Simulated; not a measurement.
# Stishovite (rutile-type SiO₂): electronic dielectric constant and effective electron number from a coarse absorption table

## Problem

Stishovite is the dense high-pressure form of SiO₂ with the rutile structure. An absorption spectrum of such a crystal, measured or computed, always ends at some photon energy. Anyone who wants the refractive index from it must know how much the part beyond the end can matter.

Here the spectrum is a computed one, for the electric field in the xy plane (the ordinary ray). It comes from density-functional theory with the r2SCAN functional, as a sum over independent transitions without local fields. The cell is a measured one, and the starting structure was taken from the Crystallography Open Database.

| quantity | symbol | value | unit | origin |
| --- | --- | --- | --- | --- |
| volume of the cell | V | 46.51 | Å³ | from the cell |
| valence electrons in the cell: 2 Si × 4 + 4 O × 6 | N | 32 | – | counted from the periodic table |
| origin of the cell | cell | measured (diffraction) | – | structure |
| k-point mesh of the calculation | k | 6×6×8 | – | setting of the run |
| Gaussian broadening of the spectrum | σ | 0.1 | eV | setting of the run |
| width of the energy bins | ΔE | 1 | eV | chosen condition |
| upper end of the table | E_max | 20 | eV | chosen condition |
| wavelength | λ | 1550 | nm | chosen condition |

Constants: ħ^2/2m_0 = 3.81 eV Å²; e^2/4πε_0 = 14.4 eV Å; hc = 1239.8 eV nm.

The imaginary part ε₂ has been averaged over bins 1 eV wide, up to 20 eV. The last two columns divide and multiply each mean by the energy at the bin's centre.

mean of ε₂ in each bin, with the two integrands at the bin's centre (computed: unnamed code, DFT, r2SCAN, plane-wave PAW, default files, scalar-relativistic, independent-particle optical response without local fields):

| E (eV) | mean ε₂ | ε₂/E (1/eV) | E·ε₂ (eV) |
| --- | --- | --- | --- |
| 7.5 | 0.154 | 0.0205 | 1.16 |
| 8.5 | 0.517 | 0.0608 | 4.39 |
| 9.5 | 0.751 | 0.0791 | 7.13 |
| 10.5 | 1.74 | 0.166 | 18.3 |
| 11.5 | 2.03 | 0.177 | 23.3 |
| 12.5 | 2.77 | 0.222 | 34.6 |
| 13.5 | 4.68 | 0.347 | 63.2 |
| 14.5 | 4.54 | 0.313 | 65.8 |
| 15.5 | 5.13 | 0.331 | 79.5 |
| 16.5 | 5.25 | 0.318 | 86.6 |
| 17.5 | 4.96 | 0.283 | 86.8 |
| 18.5 | 3.91 | 0.211 | 72.3 |
| 19.5 | 2.97 | 0.152 | 57.9 |

(a) Show which weighted integrals of ε₂ give the electronic dielectric constant and the number of electrons that have responded.

(b) Evaluate both from the table.

(c) Find the most that transitions above 20 eV can add to the dielectric constant, and make an estimate that includes them.

(d) Find the refractive index at 1550 nm.

## Causality and the two sums

The polarisation cannot precede the field. Therefore ε(ω) − 1 is analytic in the upper half of the complex frequency plane, and Cauchy's theorem, with ε₂ odd in ω, gives the Kramers-Kronig relation

ε₁(ω) − 1 = (2/π) P∫₀^∞ ω′ε₂(ω′) dω′ / (ω′² − ω²).

At ω = 0 the weight becomes 1/ω′. With energies in place of frequencies,

ε₁(0) = 1 + (2/π) ∫ (ε₂/E) dE.

The nuclei are held fixed, so this is the electronic part only.

Far above all absorption, the same relation tends to −(2/π)(1/ω²)∫ω′ε₂ dω′. There the electrons respond as if free, with ε₁ − 1 = −ω_p²/ω². Equating the two gives the f-sum rule,

∫ E ε₂ dE = (π/2)(ħω_p)².

Stopping this integral at E_max defines the effective electron number:

N_eff = N (2/π) ∫₀^E_max E ε₂ dE / (ħω_p)².

The approximation here is to let N count the valence electrons alone.

## Plasma energy of the valence electrons

The density is

n = N/V = 32 / 46.51 Å³ = 0.6880 Å⁻³.

The plasma energy follows from

(ħω_p)² = 8πn (e²/4πε₀)(ħ²/2m₀)

ħω_p = √(8π × 0.6880 Å⁻³ × 14.4 eV Å × 3.81 eV Å²) = 30.80 eV.

## What the table contains

Adding the column ε₂/E gives 2.680 eV⁻¹. Adding the column E·ε₂ gives 601.1 eV; the rounded entries as printed reproduce this apart from rounding. Each sum is multiplied by the bin width ΔE = 1 eV:

ε_table = 1 + (2/π) × 2.680 eV⁻¹ × 1 eV = 2.706

N_eff = 32 × (2/π) × 601.1 eV × 1 eV / (30.80 eV)² = 12.9.

The ratio of the two sums defines a mean transition energy:

Ē = √(601.1 eV / 2.680 eV⁻¹) = 15.0 eV.

## The bound on the missing transitions

Above E_max, 1/E is never larger than E/E_max². The missing part of the first integral is therefore at most the missing part of the f-sum divided by E_max²:

δε ≤ (ħω_p)²(1 − N_eff/N)/E_max²

δε_max = (30.80 eV)² × (1 − 12.9/32) / (20 eV)² = 1.42.

The dielectric constant thus lies between 2.706 and 4.13. The upper end would require all the missing strength to sit exactly at 20 eV. Taking half the bound is a guess, equivalent to placing that strength at √2 E_max, about 28 eV:

ε_∞ ≈ 2.706 + 1.42/2 = 3.416.

## Refractive index at 1550 nm

The photon energy is

E₀ = hc/λ = 1239.8 eV nm / 1550 nm = 0.7999 eV.

Each entry of the column E·ε₂ is now divided by E² − E₀², with E the bin's centre, and the quotients are added. The sum is 2.689 eV⁻¹. The tail is kept at its static value, since E₀ is tiny beside 20 eV:

n(λ) = √(1 + (2/π) × 2.689 eV⁻¹ × 1 eV + 1.42/2) = 1.850.

## Comparison with the full sums

| quantity | by hand | reference | unit | hand value less reference |
| --- | --- | --- | --- | --- |
| dielectric constant, table plus half the bound, against the sum over all computed transitions (independent particles, no local fields) | 3.416 | 3.178 (a) | – | +0.24 (+7.5 %) |
| dielectric constant, table plus half the bound, against the self-consistent response to a static field (local fields and exchange-correlation kernel included) | 3.416 | 3.196 (b) | – | +0.22 (+6.9 %) |
| dielectric constant from the table alone | 2.706 | 3.178 (a) | – | −0.472 (−14.9 %) |
| refractive index, against the root of the program's ε₁ at that photon energy | 1.850 | 1.784 (a) | – | +0.066 (+3.7 %) |

(a) Full calculation: unnamed code, DFT, r2SCAN, plane-wave PAW, default files, scalar-relativistic, independent-particle optical response without local fields.

(b) Full calculation: unnamed code, DFT, r2SCAN, plane-wave PAW, default files, scalar-relativistic, static field response by perturbation theory with local fields.

The first, third and fourth references come from the same calculation as the table, so they test the quadrature and the tail, not the physics of the spectrum.

The table alone falls short by 0.472. Coarse bins cannot explain this, because 1/E at the edges of a bin differs by less than a tenth from its value at the centre, and the errors on either side largely cancel. Absorption below the table cannot either: the lowest bin adds only about 0.01, and the spectrum is falling towards the edge. The shortfall is therefore nearly all tail.

It amounts to one third of the bound, where the estimate took one half. If the reference contains all the remaining strength, that strength acts as though it sat near √3 E_max, about 35 eV. This energy is only an average: the full calculation shows that transitions into the lower empty bands supply most of the tail, while those into higher bands add little. The excess in the refractive index has the same origin, halved in relative size by the square root.

The static-field calculation includes local fields and the exchange-correlation kernel, yet differs from the independent-particle sum by only 0.018. Local fields usually lower the response and the kernel usually raises it, so a near cancellation is the likely reason.

The answer to the question is that some 40 % of the valence electrons have responded by 20 eV, but they supply nearly four fifths of the computed ε_∞ − 1. The rest can add at most 1.42 and, in the full sum, adds about a third of that.

## Range of validity

The Kramers-Kronig relation holds for any linear, causal response, at any temperature or pressure, provided ε₂ belongs to those conditions. In strong fields, nonlinear response takes over.

The bound is less general, because it depends on the electron count. Core electrons are left out; they absorb at much higher energies, where the weight 1/E makes their contribution small. The valence strength can also slightly exceed 32, since core electrons cannot enter filled valence states. In addition, r2SCAN depends on the kinetic-energy density, which alters the kinetic operator, so its independent-particle spectrum need not obey the free-electron sum exactly.

The index formula serves for photon energies below the absorption edge and well above the lattice vibrations. Towards the infrared, the vibrations first lower the index and then dominate the response. Near and above the edge, the sum over coarse bins fails and a principal-value integral over a fine spectrum is needed.

For a real crystal, the spectrum itself is a further source of doubt. Semilocal transition energies lie too low. At fixed strength the table's part of ε − 1 varies as 1/Ē², so raising Ē by 2 eV would lower that part by roughly a fifth. Electron-hole attraction, absent from the independent-particle spectrum, moves strength back to lower energies and offsets some of this.

Wall times in the study that this comes from, which may hold more runs than are used here (SiO2, 6 atoms, k-mesh 6×6×8), all on 4 threads of Intel Xeon Platinum 8488C (Sapphire Rapids), shared host:

| run | level | cutoff | dense mesh | wall time |
| --- | --- | --- | --- | --- |
| dielectric response | PBE | 420 eV | – | 12 s |
| SCF and optical response | r2SCAN | 500 eV | 6×6×8 | 15 s |
| dielectric response | r2SCAN | 500 eV | – | 24 s |
